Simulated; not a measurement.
# Charge state −1 of H_O in Al2O3 (R-3c), part 2 of 2

One charge state (−1) of a hydrogen on a lattice site in Al2O3 (R-3c), run in a cell of 80 host atoms with 1 O taken out and 1 H put in.

Plane-wave PAW DFT, PBEsol; relaxation and single points of a defect supercell at fixed charge in a uniform background.

So far: The starting structure; Relaxation, PBEsol.

### 3. Levels and charges at this geometry

Level of this step: plane-wave PAW DFT, PBEsol; single point of a charged defect supercell on the structure relaxed with PBEsol; PAW set soft_1.

The relaxed structure is kept and the sampling changed to a 2×2×2 shifted mesh. This run also reports how far each state near the gap is spread.

The sampling is now a 2×2×2 shifted mesh.

qm1.point/input.yaml reads:

```yaml
crystal:
  checkpoint: "../qm1.relax.run"
  host: checkpoint
total_charge: -1
basis:
  ecutwfc: 420
  xc_grid: 2
hamiltonian:
  xc: pbesol
  pseudopotentials: { kind: paw, paw: { folder: soft_1 }, xc_functional: pbe }
kpoints:
  mp_grid: { grid: [2, 2, 2], shift: [0.5, 0.5, 0.5] }
scf:
  occupations: { method: fermi_dirac, width: 0.01 }
  max_iter: 100
output:
  forces: true
  eigenvalues: true
  charged_corrections:
    epsilon: [3.29, 3.29, 3.26]
    static_epsilon: [9.66, 9.66, 11.75]
    defect_position: [0.625, 0.277916, 0.472084]
  eigenstates: { localisation: true }
  populations: true
  band_densities: [{ bands: [v1, v1] }, { bands: [c1, c1] }]
  write_density: true
  write_potential: true
  volumetric_format: npy
checkpoint:
  read: "../qm1.relax.run"
  write: "../qm1.point.run"
  compress: false
  write_wavefunctions: false
  write_every: 100000
```

Started as:

```
$ dft run input.yaml --threads 4 --pin off --max-ram 7536MiB --backend cpu --events-out ev --progress --plain --runs-dir out
```

Numbers of over 12 decimals in the logs are rounded to 6 here.

Log:

```text
[...]
crystal.checkpoint: the structure is that of <dir>, a `relax` run, at its step 13: its result, under pbesol at a charge of -1 e; 80 atoms read, 0 with a starting moment; crystal.structure_sha256 for this input is
[...]
Crystal: 80 atoms, lattice volume = 684.717 Å³
Basis set: ecut = 420 eV, 13355 PW (Γ), exchange–correlation on 144×144×144 points (8 copies of the dense FFT grid, shifted against one another)
Bands: 270, of which v1, the nominal top of the filled ones, is band 190 counted from 1 (189 counted from 0)
Symmetry: 1 space group operations
[...]
k-points: 4 of 8 (time reversal used)
[...]
iter 1 solved again at ethr=2.30e-6 eV; its pass at ethr=3.10e-3 eV (dr2=8.74e-3 eV) is discarded
[...]
SCF iter   6: F=-43267.170714 eV  HF=-43267.170714 eV  |F-HF|=1.11e-8  |Δ(HF+E_count)|=   6.94e-7  Δρ=3.80e-6  dr2=8.31e-8  ethr=2.63e-11  ⟨swp⟩=17.5  Hψ=8519  notcnv=0
SCF 1 converged in 6 iterations: F = -43267.170714 eV  dr2 = 8.31e-8
[...]
SCF converged after 6 iterations
Free energy (F): -43267.170714 eV
[...]
Internal energy: -43267.170714 eV  (E = F + TS)
E sigma→0 (E₀):  -43267.170714 eV
Fermi energy:    13.304808 eV
[...]
--- Forces (eV/Å), atoms counted from 1 ---
  atom   1  Al     0.01786642    -0.01696442     0.03273905
  atom   2  Al     0.13278904    -0.07771928     0.07786821
  [... 13 atoms left out ...]
  atom  16  O      0.02127784    -0.11795485     0.00273565
  [... 24 atoms left out ...]
  atom  41  Al     0.00625204    -0.00906881    -0.00593588
  [... 3 atoms left out ...]
  atom  45  O      0.03185880     0.00705080    -0.03232496
  [... 3 atoms left out ...]
  atom  49  H      0.02399107     0.03134738    -0.07555804
  [... 3 atoms left out ...]
  atom  53  Al    -0.12532327     0.07424516     0.11275004
  atom  54  Al    -0.03859143     0.05577945    -0.08544285
  [... 2 atoms left out ...]
  atom  57  O     -0.01252349    -0.01515367     0.03822462
  atom  58  O      0.01127981    -0.01139838     0.05423362
  [... 21 atoms left out ...]
  atom  80  O      0.05453940    -0.01838251     0.02657072
  max |Σ_I F_I| component: 5.72e-5 eV/Å
[...]
F Makov-Payne    = n/a  (the rows are of the electrons' constant alone; dft place-levels tells what screens the charge)
[...]
--- Band table (eV) ---
[...]
[... further k-points left out ...]
--- Löwdin populations: 80 sites ---
  site symbol       q [e]
     0     Al      1.7558
     1     Al      2.2253
  [... 13 atoms left out ...]
    15      O      6.7765
  [... 24 atoms left out ...]
    40     Al      1.8619
  [... 3 atoms left out ...]
    44      O      6.7765
  [... 3 atoms left out ...]
    48      H      1.2199
  [... 3 atoms left out ...]
    52     Al      2.0561
    53     Al      1.8118
  [... 2 atoms left out ...]
    56      O      6.7742
    57      O      6.7967
  [... 21 atoms left out ...]
    79      O      6.7768
  spilling = 0.008069 (of n_electrons = 380.000000)
--- Band densities, each state counted as filled ---
  window                                       electrons  max residual (eV)  cut levels
  bands: [v1, v1]                               2.000000             1.3e-9           0
  bands: [c1, c1]                               2.000000             1.1e-4           0
```

It took 72 s on 4 threads of Arm Neoverse V1, shared host; peak memory 3.5 GiB; 4.5 min of CPU time.

In the SCF lines HF is the Harris–Foulkes energy and dr2 the Hartree energy of the density residual, in eV; the loop may stop once dr2 is under the threshold and the program's other checks hold. Hψ counts applications of the Hamiltonian.

Under PBEsol at a 2×2×2 shifted mesh the largest force component on this structure is 0.13 eV/Å, so it isn't at rest in these settings.

States next to the filling edge at the first k-point, on the run's own zero (eigenstates.tsv). The participation number counts the atoms that a state is spread over, of 80; bands count from 0.

| spin | band | energy (eV) | occupation | participation | largest share on | share |
| --- | --- | --- | --- | --- | --- | --- |
| both | 184 | 7.170 | 2.00 | 42.4 | O59 | 0.05 |
| both | 185 | 7.212 | 2.00 | 37.8 | O37 | 0.06 |
| both | 186 | 7.339 | 2.00 | 44.7 | O80 | 0.05 |
| both | 187 | 7.434 | 2.00 | 12.7 | O18 | 0.22 |
| both | 188 | 7.577 | 2.00 | 13.4 | H49 | 0.18 |
| both | 189 | 12.630 | 2.00 | 8.0 | Al2 | 0.24 |
| both | 190 | 13.935 | 0.00 | 77.6 | Al2 | 0.02 |
| both | 191 | 14.794 | 0.00 | 12.2 | H49 | 0.21 |
| both | 192 | 15.035 | 0.00 | 21.0 | H49 | 0.12 |
| both | 193 | 15.483 | 0.00 | 59.3 | H49 | 0.06 |
| both | 194 | 16.302 | 0.00 | 66.2 | Al12 | 0.03 |

Under PBEsol at the first k-point of a 2×2×2 shifted mesh, the highest filled state is spread over 8 of 80 atoms, and the lowest empty one, 1.31 eV above it, is spread over 78 of 80 atoms.

Löwdin populations of the atoms near the centre, and their excess over far atoms of the same element, which can also hold differences between inequivalent host sites (the log counts sites from 0):

| atom | distance from the centre (Å) | electrons | excess |
| --- | --- | --- | --- |
| H49 | 0.61 | 1.220 | - |
| Al2 | 1.80 | 2.225 | 0.470 |
| Al53 | 1.92 | 2.056 | 0.301 |
| Al54 | 1.96 | 1.812 | 0.057 |
| Al41 | 2.00 | 1.862 | 0.107 |
| O80 | 2.47 | 6.777 | -0.001 |
| O16 | 2.56 | 6.776 | -0.002 |
| O57 | 2.69 | 6.774 | -0.004 |

Smooth density of the highest filled band in the ac plane at fractional y = 0.278, through the centre, with atoms of Al and O and H within 0.45 Å of it.

Values in Å⁻³, 13 rows by 16 columns, each cell a mean:
```
0.00 0.00 0.00 0.00 0.00 0.00 0.00 0.00 0.00 0.00 0.00 0.00 0.00 0.00 0.00 0.00
0.00 0.00 0.00 0.00 0.00 0.00 0.00 0.00 0.00 0.00 0.00 0.00 0.00 0.00 0.00 0.00
0.00 0.00 0.00 0.00 0.00 0.00 0.00 0.00 0.00 0.00 0.00 0.00 0.00 0.00 0.00 0.00
0.00 0.00 0.00 0.00 0.00 0.00 0.00 0.00 0.00 0.00 0.00 0.00 0.00 0.00 0.00 0.00
0.00 0.00 0.00 0.00 0.00 0.01 0.03 0.04 0.01 0.00 0.00 0.00 0.00 0.00 0.00 0.00
0.00 0.00 0.00 0.00 0.00 0.02 0.05 0.16 0.12 0.02 0.03 0.03 0.00 0.01 0.00 0.00
0.00 0.01 0.02 0.00 0.00 0.04 0.03 0.16 0.28 0.11 0.05 0.17 0.05 0.02 0.01 0.00
0.00 0.00 0.00 0.00 0.00 0.00 0.00 0.03 0.15 0.14 0.03 0.08 0.12 0.03 0.00 0.00
0.00 0.00 0.00 0.00 0.00 0.00 0.00 0.00 0.01 0.03 0.02 0.00 0.02 0.01 0.00 0.00
0.00 0.00 0.00 0.00 0.00 0.00 0.00 0.00 0.00 0.00 0.00 0.00 0.00 0.00 0.00 0.00
0.00 0.00 0.00 0.00 0.00 0.00 0.00 0.00 0.00 0.00 0.00 0.00 0.00 0.00 0.00 0.00
0.00 0.00 0.00 0.00 0.00 0.00 0.00 0.00 0.00 0.00 0.00 0.00 0.00 0.00 0.00 0.00
0.00 0.00 0.00 0.00 0.00 0.00 0.00 0.00 0.00 0.00 0.00 0.00 0.00 0.00 0.00 0.00
```
Columns run along a (10.3 Å), rows up along c (10.3 Å). Atoms in or near the plane, at fractional coordinates: Al at (0.32, 0.33), O at (0.38, 0.03), O at (0.12, 0.47), Al at (0.33, 0.82), O at (0.12, 0.97), Al at (0.84, 0.32), O at (0.87, 0.03), H at (0.68, 0.47), Al at (0.82, 0.83), O at (0.89, 0.53), O at (0.62, 0.97).

Smooth density of the lowest empty band in the ac plane at fractional y = 0.278, through the centre, with atoms of Al and O and H within 0.45 Å of it.

Ten steps, logarithmic in the rise over the least value, from '0' (0.02 × 1e-2 Å⁻³) to '9' (4.01 × 1e-2 Å⁻³), each cell a mean:
```
32799523214422324897333235413
32267523431102332477423321002
33212213433322333223113333322
12222234432332222321233333332
10123344543232122123344433332
11012344444333223213344443333
21112334444444443223443333333
33212233334455677654443333333
33221222223456789987542122222
11111111111356789999752232122
01210002320146778999873254211
03553001342025666788864145531
12676300233114676655543213442
10256410122113577776776432122
11001111111222467888898744321
10111123311222135778999864442
10012334432232102467899975443
11112334443333212146778876443
21112344443333322224666665433
33223444333333333223555554433
33333443222333333334443333333
21233432011233211234431112333
11322332154223201213431464233
23786232157523315763232367423
```
Columns run along a (10.3 Å), rows up along c (10.3 Å). Atoms in or near the plane, at fractional coordinates: Al at (0.32, 0.33), O at (0.38, 0.03), O at (0.12, 0.47), Al at (0.33, 0.82), O at (0.12, 0.97), Al at (0.84, 0.32), O at (0.87, 0.03), H at (0.68, 0.47), Al at (0.82, 0.83), O at (0.89, 0.53), O at (0.62, 0.97).

Valence density in the ac plane at fractional y = 0.278, through the centre, with atoms of Al and O and H within 0.45 Å of it. It is the smooth field of the valence electrons, not physical close to the nuclei.

Ten steps, logarithmic in the rise over the least value, from '0' (0.0 e/Å³) to '9' (7.6 e/Å³), each cell a mean:
```
35899743357764246998633467653
23578753234553224688742245543
21245553212332212356543112332
32212232211122222112332101222
44321011111122344310011111223
45542000112222345431000122223
34543100011222235542100012222
22333210001111123443110001111
12222222111111111222222221111
23332223432222211222223454211
35654234564323322233323577532
36887434576533333345533578753
35899743466543333336653356753
23578753344432233223554334443
21245553212322222211233212232
22212232101122222110012211122
44321011111122343210001111123
45542000112222355421000122223
34553100011222345542000012222
22343210001111123442110001111
12222222211111112222222211111
23332223443211123322234443111
35654223566532245653234676422
36897533478753347886324688642
```
Columns run along a (10.3 Å), rows up along c (10.3 Å). Atoms in or near the plane, at fractional coordinates: Al at (0.32, 0.33), O at (0.38, 0.03), O at (0.12, 0.47), Al at (0.33, 0.82), O at (0.12, 0.97), Al at (0.84, 0.32), O at (0.87, 0.03), H at (0.68, 0.47), Al at (0.82, 0.83), O at (0.89, 0.53), O at (0.62, 0.97).

From the caveats of place-levels on the PBEsol run of this state at a 2×2×2 shifted mesh, each cut to its opening words:

- charge −1: its displacements don't fall off away from the defect: farther atoms stand 0.026 Å off the host's places

### 4. Results

```json
{
 "charge": "−1",
 "total moment": "none, the run has no spin polarisation",
 "energy gained in the first finished relaxation of this state as set up": "2.93 eV, from the randomly displaced start",
 "largest displacement from the ideal sites": "0.61 Å",
 "neighbours of H49": "Al 1.55, Al 1.68, O 2.20, Al 2.31, Al 2.37, O 2.39, O 2.40 Å",
 "correction by place-levels, image charge and alignment (PBEsol)": "0.32 eV",
 "move of H49 off its site": "0.61 Å",
 "highest filled state at the first k-point": "spread over 8 of 80 atoms",
 "lowest empty state at the first k-point": "1.31 eV above it, spread over 78 of 80 atoms"
}
```

At charge −1 the cell relaxes by 2.93 eV from its start (a figure that depends in part on that start) in its first finished relaxation; after the last one (PBEsol) atoms stand up to 0.61 Å from the ideal sites; at the first k-point the highest filled state is spread over 8 of 80 atoms and the lowest empty one lies 1.31 eV above it. place-levels (PBEsol) holds charge −1 at 0 μB, and puts (0/−1) at 5.95 eV above the valence top, with a gap of 6.04 eV. The energy fell by 2.935 eV from the randomly displaced start; against the sites as typed, H49 ends farthest off, by 0.61 Å, once the mean shift is taken out. H49 ends 0.61 Å from where it was put, so the defect's name tells the start alone. Against a neutral run at the same places, place-levels reads the difference in charge as narrow (1.10 Å where it is widest against the cell, wide from 1.36 Å); the carrier so read can be that of either run. Keep in mind: PBEsol makes the gap too small and tends to spread out bound carriers; force components of up to 0.13 eV/Å remain in a run at the final settings.

[Logs are printed without paths, hosts, clocks, repeated set-up lines and the standing remarks that a program may print on its own settings, such as how far it seeks lower states.]

[Hosts, paths, dates, database ids (printed as entryN), source tags and the programs' standing remarks are cut or masked in the printed files.]

[A defect's name tells the site on which it was built; relaxed atoms can leave that site.]

[For some hosts the program warned that the k-mesh of the response run may be too coarse for force constants and the static dielectric constant; such warnings are not shown here.]
